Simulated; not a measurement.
## CeSb: parallel and opposed starts

Does CeSb prefer parallel or opposed moments?

Calculated with an electronic-structure code; PBE with U = 6 eV on Ce f; plane-wave spin-polarised DFT, collinear, default PAW files, self-consistent single point.

The database entry behind the starting cell differs from later determinations by our own check (about 0.3 % short), so it need not match the best structure at ambient conditions.

In doubt: a part-filled 4f shell, where there is one, can sit in one of many states, so energies may not be the lowest and differences between runs may mislead.

## (1) Starting point

Symmetry: Fm-3m, No. 225, cubic system. Conventional cell: a = 6.399 Å, b = 6.399 Å, c = 6.399 Å, α = 90.00°, β = 90.00°, γ = 90.00°. Nearest to Ce lie 6 Sb at 3.20 Å. Nearest to Sb lie 6 Ce at 3.20 Å. Farther neighbours are not listed.

## (2) Run 1 (ferro +)

A self-consistent run from these starting moments shows which magnetic state they lead to.

All moments start parallel, the simplest order.

Input file input.yaml:

```yaml
crystal:
  lattice:
    - [0.0, 3.1995, 3.1995]
    - [3.1995, 0.0, 3.1995]
    - [3.1995, 3.1995, 0.0]
  atoms:
    - { symbol: Ce, position: [0.0, 0.0, 0.0], spin: 1.0 }
    - { symbol: Sb, position: [0.5, 0.5, 0.5] }
magnetization:
  spin_polarized: true
kpoints:
  mp_grid: { grid: [12, 12, 12] }
hamiltonian:
  xc: pbe
  hubbard: { sites: [{ species: Ce, l: f, u_eff: 6.0 }] }
scf:
  occupations: { method: fermi_dirac, width: 0.1 }
checkpoint:
  write: ground.run
  compress: false
  write_wavefunctions: false
  write_every: 100000
```

On the command line:

```bash
$ dft run input.yaml --threads 2 --pin off --max-ram 5120MiB --backend cpu --events-out ev --progress --plain --runs-dir out
```

Numbers of over 12 decimals in the logs are rounded to 6 here.

The program printed:

```text
Ce: projections on atomic orbitals take those of the free atom [Kr 4d10] 4f1 5s2 5p6 5d1 6s2, of charge +0.00 (hamiltonian.pseudopotentials.projection_atoms); the dataset's partial waves leave at most 1.4e-5 of an orbital's norm unspanned inside its sphere
Sb: projections on atomic orbitals take those of the free atom [Kr] 4d10 5s2 5p3, of charge +0.00 (hamiltonian.pseudopotentials.projection_atoms); the dataset's partial waves leave at most 3.6e-6 of an orbital's norm unspanned inside its sphere
band count auto-derived: 24 (N_el = 27.0; filled up to band 14; 18 by the electrons, moments and atoms)
Engine: dft, aarch64-unknown-linux-gnu
Pseudopotentials: kind: paw
Pseudopotential: Ce, paw, valence charge 12, recommended cutoff 420 eV (normal), Ce.paw
Pseudopotential: Sb, paw, valence charge 15, recommended cutoff 420 eV (normal), Sb.paw
Functional definition: PBE
  parameter kappa = 0.804
  parameter beta = 0.066725
  exchange = pbe_x(kappa = kappa, mu = beta*pi^2/3)
  correlation = pbe_c(beta = beta)
Crystal: 2 atoms, lattice volume = 65.505 Å³
Basis set: ecut = 420 eV, 1243 PW (Γ)
Bands: 27, of which v1, the nominal top of the filled ones, is band 14 counted from 1 (13 counted from 0)
Symmetry: 48 space group operations
Space group: Fm-3m (ITA 225), of the structure as read, at distance tolerance 4.0e-5 Å
Magnetic group: BNS 225.116 (UNI 1618), of the structure as read, at distance tolerance 4.0e-5 Å
k-points: 72 of 1728
Non-local potential: Ce, projectors of the file, l = 0: 3, l = 1: 2, l = 2: 2, l = 3: 3
Non-local potential: Sb, projectors of the file, l = 0: 2, l = 1: 2, l = 2: 2, l = 3: 2
PAW form: soft (Blöchl's): semilocal exchange-correlation on the pseudo side does not see the compensation charge
PAW one-centre angular grid: Ce, 590 points (default); XC on 64 Gauss nodes
PAW one-centre angular grid: Sb, 590 points (default); XC on 64 Gauss nodes
Initial density: superposition of atomic densities (chi_scale 0.1, normalization cell, long waves kept (reshape's long-wave potential 0.00 eV rms))
Initial wavefunctions: pseudopotential atomic-orbital guess
Functional: x = pbe(κ = 0.804, μ = 0.219515), c = pbe(β = 0.066725)
SCF iter   1: F=—  HF=-13062.292875 eV  |F-HF|=—  |Δ(HF+E_count)|=         —  Δρ=7.54e-2 (↑2.65e-2 ↓7.54e-2)  dr2=1.82e0  dr2_m=5.36e-1  M=0.998 μB ∫|m|=1.038 μB  β_m=0.30  ethr=3.10e-3  ⟨swp⟩=5.6  Hψ=18678  notcnv=0  defer=42
preconditioner: auto → Kerker (q_TF=auto, 2.354 Å⁻¹)  [metal: Δε(μ)=0.003 eV  Ē_g=7.038 eV  σ=0.100 eV  W_gap=0.01  n_scr=14 (ndim 8)  ℏωp=13.8 eV  f_vac=0.001  D(μ)=7.90/eV (n_scr^D=112)]
spin=Collinear: Kerker preconditioning applied to the charge; magnetization (m = ρ↑ − ρ↓) channel mixes plain (no charge-response kernel on spin).
SCF iter   2: F=—  HF=-13061.911948 eV  |F-HF|=—  |Δ(HF+E_count)|=   3.81e-1  Δρ=5.39e-2 (↑1.85e-2 ↓5.39e-2)  dr2=8.82e-1  dr2_m=2.84e-1  M=0.999 μB ∫|m|=1.041 μB  β_m=0.64  ethr=3.10e-3  ⟨swp⟩=2.5  Hψ=7489  notcnv=0
SCF iter   3: F=—  HF=-13061.721357 eV  |F-HF|=—  |Δ(HF+E_count)|=   1.91e-1  Δρ=3.13e-3 (↑3.04e-3 ↓3.13e-3)  dr2=1.46e-2  dr2_m=5.40e-4  M=0.997 μB ∫|m|=1.048 μB  β_m=0.81  ethr=3.10e-3  ⟨swp⟩=3.1  Hψ=9062  notcnv=0
SCF iter   4: F=—  HF=-13061.722640 eV  |F-HF|=—  |Δ(HF+E_count)|=   1.28e-3  Δρ=9.50e-4 (↑9.50e-4 ↓6.74e-4)  dr2=1.36e-3  dr2_m=7.16e-5  M=1.002 μB ∫|m|=1.052 μB  β_m=0.90  ethr=5.40e-5  ⟨swp⟩=2.0  Hψ=8063  notcnv=0
SCF iter   5: F=—  HF=-13061.723793 eV  |F-HF|=—  |Δ(HF+E_count)|=   1.15e-3  Δρ=2.30e-4 (↑2.30e-4 ↓2.05e-4)  dr2=1.80e-4  dr2_m=1.27e-6  M=1.003 μB ∫|m|=1.052 μB  β_m=0.95  ethr=5.03e-6  ⟨swp⟩=2.7  Hψ=6506  notcnv=0
SCF iter   6: F=—  HF=-13061.723820 eV  |F-HF|=—  |Δ(HF+E_count)|=   2.66e-5  Δρ=8.50e-5 (↑8.50e-5 ↓7.89e-5)  dr2=2.19e-5  dr2_m=9.14e-8  M=1.003 μB ∫|m|=1.052 μB  β_m=0.98  ethr=6.65e-7  ⟨swp⟩=2.4  Hψ=6005  notcnv=0
Initial density: handed on by an earlier stage of this run
SCF iter   1: F=—  HF=-13061.725679 eV  |F-HF|=—  |Δ(HF+E_count)|=         —  Δρ=1.67e-2 (↑1.67e-2 ↓7.18e-4)  dr2=3.57e-2  dr2_m=4.48e-2  M=1.012 μB ∫|m|=1.076 μB  ethr=3.70e-6  ⟨swp⟩=8.7  Hψ=23633  notcnv=0  defer=99
iteration 1: the SCF starts in the orbital order of the open f shells that the search before it chose, by its bands or by converging an SCF in each of two, with that order's moments; no other order was found more than 0.2 meV higher (one found slightly lower counts as degenerate)
preconditioner: auto → Kerker (q_TF=auto, 2.354 Å⁻¹)  [metal: Δε(μ)=0.067 eV  Ē_g=7.423 eV  σ=0.100 eV  W_gap=0.16  n_scr=14 (ndim 8)  ℏωp=13.8 eV  f_vac=0.002  D(μ)=0.44/eV (n_scr^D=0)]
spin=Collinear: Kerker preconditioning applied to the charge; magnetization (m = ρ↑ − ρ↓) channel mixes plain (no charge-response kernel on spin).
SCF iter   2: F=—  HF=-13061.731416 eV  |F-HF|=—  |Δ(HF+E_count)|=   5.74e-3  Δρ=9.25e-4 (↑4.94e-4 ↓9.25e-4)  dr2=8.98e-4  dr2_m=1.50e-4  M=1.012 μB ∫|m|=1.085 μB  β_m=0.30  ethr=3.70e-6  ⟨swp⟩=3.0  Hψ=11543  notcnv=0
SCF iter   3: F=—  HF=-13061.731400 eV  |F-HF|=—  |Δ(HF+E_count)|=   1.66e-5  Δρ=6.84e-4 (↑3.49e-4 ↓6.84e-4)  dr2=4.67e-4  dr2_m=8.27e-5  M=1.013 μB ∫|m|=1.085 μB  β_m=0.65  ethr=3.33e-6  ⟨swp⟩=1.0  Hψ=3888  notcnv=0
SCF iter   4: F=—  HF=-13061.731415 eV  |F-HF|=—  |Δ(HF+E_count)|=   1.56e-5  Δρ=6.61e-5 (↑3.61e-5 ↓6.61e-5)  dr2=3.34e-6  dr2_m=8.54e-7  M=1.013 μB ∫|m|=1.087 μB  β_m=0.76  ethr=1.73e-6  ⟨swp⟩=2.1  Hψ=5273  notcnv=0
SCF iter   5: F=—  HF=-13061.731417 eV  |F-HF|=—  |Δ(HF+E_count)|=   2.37e-6  Δρ=1.47e-5 (↑1.12e-5 ↓1.47e-5)  dr2=2.42e-7  dr2_m=1.71e-8  M=1.013 μB ∫|m|=1.087 μB  β_m=0.86  ethr=1.24e-8  ⟨swp⟩=2.0  Hψ=5873  notcnv=0
SCF iter   6: F=-13061.731418 eV  HF=-13061.731418 eV  |F-HF|=9.98e-9  |Δ(HF+E_count)|=   2.20e-7  Δρ=3.96e-6 (↑3.25e-6 ↓3.96e-6)  dr2=3.48e-8  dr2_m=2.75e-10  M=1.013 μB ∫|m|=1.087 μB  ethr=3.70e-10  ⟨swp⟩=5.1  Hψ=15436  notcnv=0
SCF 1 converged in 6 iterations: F = -13061.731418 eV  dr2 = 3.48e-8
  greatest PAW one-centre occupation: 0.995 electrons in one spin orbital (limit 2), on the Sb atom at site 1 (counted from 0), in its partial waves of l = 2
SCF converged after 12 iterations (6 of them in the search for the orbital order of the open f shells)
Magnetization: 1.0132 μB (14.0066 up, 12.9934 down)
Absolute magnetization: 1.0696 μB (∫|ρ↑−ρ↓|, with the PAW one-centre terms)
Spin contamination: 0.0116 ħ² per cell (⟨S²⟩ above its minimum at these occupations)
Per-site moments (μB) at R_I (Å): [(0.993054, 1.319794), (-0.014750, 1.319794)]
Free energy (F): -13061.731418 eV
Harris-Foulkes:  -13061.731418 eV  (|F-HF|=9.98e-9)
Internal energy: -13061.720418 eV  (E = F + TS)
E sigma→0 (E₀):  -13061.725918 eV
Entropy (-TS):   -0.010999 eV (-5.500 meV/atom)
Fermi energy:    10.538828 eV
--- Per-component energies (eV) ---
  E_band       = -197.467238
  E_kinetic    = 575.871914
  E_local      = -2110.551890  (includes V_loc(G=0)·N_el)
  E_nonlocal   = 325.090038
  E_hartree    = 910.224489
  E_xc         = -360.863926
  E_vxc        = -343.018926  (∫ρ·V_xc dr)
  E_hubbard    = 0.176988  (on-site DFT+U / exact-exchange correction)
  E_vhub       = -2.815749  (the Hubbard potential's part of the band-sum identity)
  E_paw        = -10056.726669  (= ΣΔE_a)
  E_vpaw       = -462.487519  (= ΣTr[D̂ρ^β])
  E_aug_tail   = -0.000001  (compensation charges beyond the density's cutoff)
  E_ewald      = -2344.941360
  E_smearing   = -0.010999  (= −TS)
  E_closure    = 0.000000  (closes the sum)
  Σ components = -13061.731418   (vs F -13061.731418, Δ=0.00e0)
--- Band table (eV; the first three rows and the last of 144) ---
  k-point 0 ↑: bands = [... 10 lower, 7.3637, 10.9705, 10.9705, 10.9705, 11.5102, 11.5102, 11.5102, 12.2474, ... 9 higher]
  k-point 1 ↑: bands = [... 10 lower, 7.3703, 10.3670, 10.5454, 10.5454, 11.6470, 11.6470, 11.7830, 12.6672, ... 9 higher]
  k-point 2 ↑: bands = [... 10 lower, 7.3880, 9.4266, 9.9203, 9.9203, 11.9092, 11.9092, 12.0141, 13.2962, ... 9 higher]
  k-point 71 ↓: bands = [... 10 lower, 8.5636, 8.8987, 8.8987, 12.8819, 12.8819, 13.9832, 14.2276, 14.3276, ... 9 higher]
Occupation matrices written to <dir>
```

Run time: 57 s. Hardware: 2 threads of Arm Neoverse N1, shared host; peak memory 0.62 GiB.

The column dr2 measures how far the density is from self-consistency, as an energy; F and HF (Harris–Foulkes) agree once it is small.

Site moment by atom:

| atom | site moment (μB) |
| --- | --- |
| Ce1 | 0.993 |
| Sb2 | -0.015 |

The run ends ferromagnetic, with moments up to 0.993 μB.

## (3) Order 2, typed as antiferro q=(0,1/2,1/2) +−

Wavevectors q are in fractions of the reciprocal vectors of the first cell as typed.

Opposed moments come next; the k mesh has the same density, so that energies compare.

To compare like with like, the orbital state of the lowest run so far is carried over.

This order needs a doubled cell of 4 atoms.

Input file input.yaml:

```yaml
crystal:
  lattice:
    - [0.0, 3.1995, 3.1995]
    - [6.399, 0.0, 6.399]
    - [6.399, 3.1995, 3.1995]
  atoms:
    - { symbol: Ce, position: [0.0, 0.0, 0.0], spin: 1.0 }
    - { symbol: Ce, position: [0.0, 0.5, 0.0], spin: -1.0 }
    - { symbol: Sb, position: [0.5, 0.0, 0.5] }
    - { symbol: Sb, position: [0.5, 0.5, 0.5] }
magnetization:
  spin_polarized: true
kpoints:
  mp_grid: { grid: [12, 6, 12] }
hamiltonian:
  xc: pbe
  hubbard:
    occupation_matrices:
      a0_more:
        matrix:
          - [0.0077, 0.0, 0.0, 0.0, 0.0, 0.0, 0.0]
          - [0.0, 0.0046, 0.0, 0.0, 0.0, -0.0024, 0.0]
          - [0.0, 0.0, 0.0046, 0.0, 0.0, 0.0, 0.0024]
          - [0.0, 0.0, 0.0, 0.0028, 0.0, 0.0, 0.0]
          - [0.0, 0.0, 0.0, 0.0, 0.998, 0.0, 0.0]
          - [0.0, -0.0024, 0.0, 0.0, 0.0, 0.0058, 0.0]
          - [0.0, 0.0, 0.0024, 0.0, 0.0, 0.0, 0.0058]
      a0_less:
        matrix:
          - [0.0061, 0.0, 0.0, 0.0, 0.0, 0.0, 0.0]
          - [0.0, 0.0039, 0.0, 0.0, 0.0, -0.0017, 0.0]
          - [0.0, 0.0, 0.0039, 0.0, 0.0, 0.0, 0.0017]
          - [0.0, 0.0, 0.0, 0.0026, 0.0, 0.0, 0.0]
          - [0.0, 0.0, 0.0, 0.0, 0.002, 0.0, 0.0]
          - [0.0, -0.0017, 0.0, 0.0, 0.0, 0.0048, 0.0]
          - [0.0, 0.0, 0.0017, 0.0, 0.0, 0.0, 0.0048]
    sites:
      - { site: 0, l: f, u_eff: 6.0, starting_ns: [{ spin: up, occupation_matrix: a0_more }, { spin: down, occupation_matrix: a0_less }] }
      - { site: 1, l: f, u_eff: 6.0, starting_ns: [{ spin: up, occupation_matrix: a0_less }, { spin: down, occupation_matrix: a0_more }] }
scf:
  occupations: { method: fermi_dirac, width: 0.1 }
  lower_state_search: "off"
checkpoint:
  write: ground.run
  compress: false
  write_wavefunctions: false
  write_every: 100000
```

The program printed:

```text
Warning: crystal.symmetry: narrowed to the stabiliser of the occupation matrices — unitary ops 16 → 8, anti-unitary 16 → 8; lowered by the specified shells (site 0, l: f), (site 1, l: f); largest admitted image defect 3.5e-18, smallest excluded 7.4e-5 — at a rounding scale rather than a splitting's, so precision (not physics) most likely lowered the group: (i) a fixed point transcribed at too few decimals — re-emit the block at full precision (to 7 decimals or more, rounded to nearest) from a symmetrised source (a converged report's `n_mat` / `n_mat_spinor`) (of a frozen-density pass: in the run whose state it reads); [rest of the remark cut]
[...]
band count auto-derived: 46, from the close of a first SCF at 34 (N_el = 54.0; filled up to band 27; 34 by the electrons, moments and atoms)
[...]
Crystal: 4 atoms, lattice volume = 131.011 Å³
Basis set: ecut = 420 eV, 2541 PW (Γ)
Bands: 34, of which v1, the nominal top of the filled ones, is band 27 counted from 1 (26 counted from 0)
Symmetry: 8 space group operations
k-points: 154 of 864
[...]
Starting moments: Σ|m| = 2 μB on 2 of 4 sites
[...]
SCF iter   1: F=—  HF=-26124.053594 eV  |F-HF|=—  |Δ(HF+E_count)|=         —  Δρ=5.79e-2 (↑5.79e-2 ↓5.79e-2)  dr2=4.40e0  dr2_m=9.63e-1  M=0.000 μB ∫|m|=1.946 μB  β_m=1.00  ethr=3.10e-3  ⟨swp⟩=8.9  Hψ=26325  notcnv=0
[...]
SCF iter   5: F=—  HF=-26123.422719 eV  |F-HF|=—  |Δ(HF+E_count)|=   5.56e-2  Δρ=7.88e-4 (↑7.88e-4 ↓7.88e-4)  dr2=1.72e-3  dr2_m=1.50e-5  M=0.000 μB ∫|m|=2.196 μB  β_m=0.30  ethr=5.50e-5  ⟨swp⟩=4.7  Hψ=12768  notcnv=0  defer=90
[...]
spin-set hold released at iteration 5 (site moments contracting): the magnetisation degrees of freedom join the quasi-Newton model from the next iteration; the mixer history was flushed
SCF iter   6: F=—  HF=-26123.443419 eV  |F-HF|=—  |Δ(HF+E_count)|=   2.07e-2  Δρ=5.31e-4 (↑5.31e-4 ↓5.31e-4)  dr2=9.43e-4  dr2_m=5.65e-6  M=0.000 μB ∫|m|=2.196 μB  β_m=0.65  ethr=3.19e-6  ⟨swp⟩=3.2  Hψ=10661  notcnv=0  defer=53
[...]
SCF iter  11: F=-26123.464817 eV  HF=-26123.464817 eV  |F-HF|=3.34e-9  |Δ(HF+E_count)|=   5.01e-9  Δρ=1.93e-6 (↑1.93e-6 ↓1.93e-6)  dr2=1.46e-8  dr2_m=1.22e-11  M=0.000 μB ∫|m|=2.193 μB  ethr=1.85e-10  ⟨swp⟩=15.9  Hψ=33654  notcnv=0
SCF 1, on 34 bands, converged in 11 iterations: F = -26123.464817 eV; the run's SCF on all bands comes behind
[...]
The result of the SCF on 34 bands, without forces or a stress, told ahead of the SCF on all bands, whose result is the run's:
SCF converged after 11 iterations
Magnetization: 0.0000 μB (27.0000 up, 27.0000 down)
Absolute magnetization: 2.1589 μB (∫|ρ↑−ρ↓|, with the PAW one-centre terms)
[...]
Per-site moments (μB) at R_I (Å): [(1.002504, 1.319794), (-1.002504, 1.319794), (0.00872928, 1.319794), (-0.00872928, 1.319794)]
Free energy (F): -26123.464817 eV
[...]
Internal energy: -26123.442858 eV  (E = F + TS)
E sigma→0 (E₀):  -26123.453837 eV
Entropy (-TS):   -0.021959 eV (-5.490 meV/atom)
Fermi energy:    10.539177 eV
[...]
--- Specified on-site occupations, and those of the state reported ---
  electrons in the specified blocks: 2.1148 specified, 2.1132 found
  site 1 (l=f) ↑: largest change of an orbital's occupation 0.0016; electrons 0.0281 specified, 0.0265 found; spectral distance 0.0016
  site 0 (l=f) ↓: largest change of an orbital's occupation 0.0016; electrons 0.0281 specified, 0.0265 found; spectral distance 0.0016
[...]
--- Band table (eV; the first three rows and the last of 308) ---
  k-point 0 ↑: bands = [... 23 lower, 10.2309, 10.2309, 10.9951, 10.9957, 10.9957, 11.6011, 11.6011, 11.6123, ... 3 higher]
  k-point 1 ↑: bands = [... 23 lower, 10.0636, 10.3986, 10.5623, 10.5628, 10.6049, 11.7331, 11.7403, 11.8646, ... 3 higher]
  k-point 2 ↑: bands = [... 23 lower, 9.4542, 9.6875, 9.9295, 9.9300, 11.1029, 11.9947, 12.0034, 12.0878, ... 3 higher]
  k-point 153 ↓: bands = [... 23 lower, 8.8613, 8.8613, 8.8680, 8.8680, 12.7310, 12.7310, 12.8134, 12.8134, ... 3 higher]
Bands: 46, of which v1, the nominal top of the filled ones, is band 27 counted from 1 (26 counted from 0)
[...]
Starting moments: Σ|m| = 2 μB on 2 of 4 sites; this step starts from the density that it was given
iter 1 solved again at ethr=7.76e-7 eV; its pass at ethr=3.10e-3 eV (dr2=4.19e-4 eV) is discarded
SCF iter   1: F=—  HF=-26123.464817 eV  |F-HF|=—  |Δ(HF+E_count)|=         —  Δρ=3.06e-6 (↑3.06e-6 ↓3.06e-6)  dr2=2.53e-8  dr2_m=1.11e-10  M=0.000 μB ∫|m|=2.193 μB  β_m=0.30  ethr=7.76e-7  ⟨swp⟩=3.0  Hψ=45276  notcnv=0
eigensolver tolerance schedule: the retry pair's looser diagonalisation over-reported the residual by 16539.63 of it (diagonalisation noise at an unbounded share of the residual, at the tolerance the schedule requests for it); recorded, not acted on — ethr = c·dr2/N_el stays at c = 1.0e-1
[...]
SCF iter   2: F=-26123.464817 eV  HF=-26123.464817 eV  |F-HF|=1.75e-10  |Δ(HF+E_count)|=   3.30e-8  Δρ=1.22e-6 (↑1.22e-6 ↓1.22e-6)  dr2=7.32e-9  dr2_m=1.07e-11  M=0.000 μB ∫|m|=2.193 μB  ethr=4.69e-11  ⟨swp⟩=7.9  Hψ=32736  notcnv=0
SCF 2 converged in 2 iterations: F = -26123.464817 eV  dr2 = 7.32e-9
SCF converged after 13 iterations (11 of them on 34 bands)
Magnetization: 0.0000 μB (27.0000 up, 27.0000 down)
Absolute magnetization: 2.1590 μB (∫|ρ↑−ρ↓|, with the PAW one-centre terms)
[...]
Per-site moments (μB) at R_I (Å): [(1.002504, 1.319794), (-1.002504, 1.319794), (0.00872957, 1.319794), (-0.00872957, 1.319794)]
Free energy (F): -26123.464817 eV
[...]
Internal energy: -26123.442858 eV  (E = F + TS)
E sigma→0 (E₀):  -26123.453837 eV
Entropy (-TS):   -0.021959 eV (-5.490 meV/atom)
Fermi energy:    10.539176 eV
[...]
--- Specified on-site occupations, and those of the state reported ---
  electrons in the specified blocks: 2.1148 specified, 2.1132 found
[...]
--- Band table (eV; the first three rows and the last of 308) ---
  k-point 0 ↑: bands = [... 23 lower, 10.2309, 10.2309, 10.9951, 10.9957, 10.9957, 11.6011, 11.6011, 11.6123, ... 15 higher]
  k-point 1 ↑: bands = [... 23 lower, 10.0636, 10.3986, 10.5623, 10.5628, 10.6049, 11.7331, 11.7403, 11.8646, ... 15 higher]
  k-point 2 ↑: bands = [... 23 lower, 9.4542, 9.6875, 9.9295, 9.9300, 11.1029, 11.9948, 12.0034, 12.0878, ... 15 higher]
  k-point 153 ↓: bands = [... 23 lower, 8.8613, 8.8613, 8.8680, 8.8680, 12.7310, 12.7310, 12.8134, 12.8134, ... 15 higher]
Occupation matrices written to <dir>
```

It took 1.8 min on 2 threads; peak memory 1.6 GiB; 3.5 min of CPU time.

Site moment by atom:

| atom | site moment (μB) |
| --- | --- |
| Ce1 | 1.00 |
| Ce2 | -1.00 |
| Sb3 | 0.01 |
| Sb4 | -0.01 |

The run ends antiferromagnetic, with moments up to 1.00 μB, 0.495 meV an atom below the first run in free energy.

[end of part 1 of 2]

[Logs and program files are shortened in this print: banners, set-up blocks, solver, clock and traceback lines can be left out without a mark of their own.]

[Logs are printed without paths, hosts, clocks, repeated set-up lines and the standing remarks that a program may print on its own settings, such as how far it seeks lower states.]

[Hosts, paths, dates, database ids (printed as entryN), source tags and the programs' standing remarks are cut or masked in the printed files.]

[Where a cell is said to come from a database of computed structures, the database is the Materials Project.]
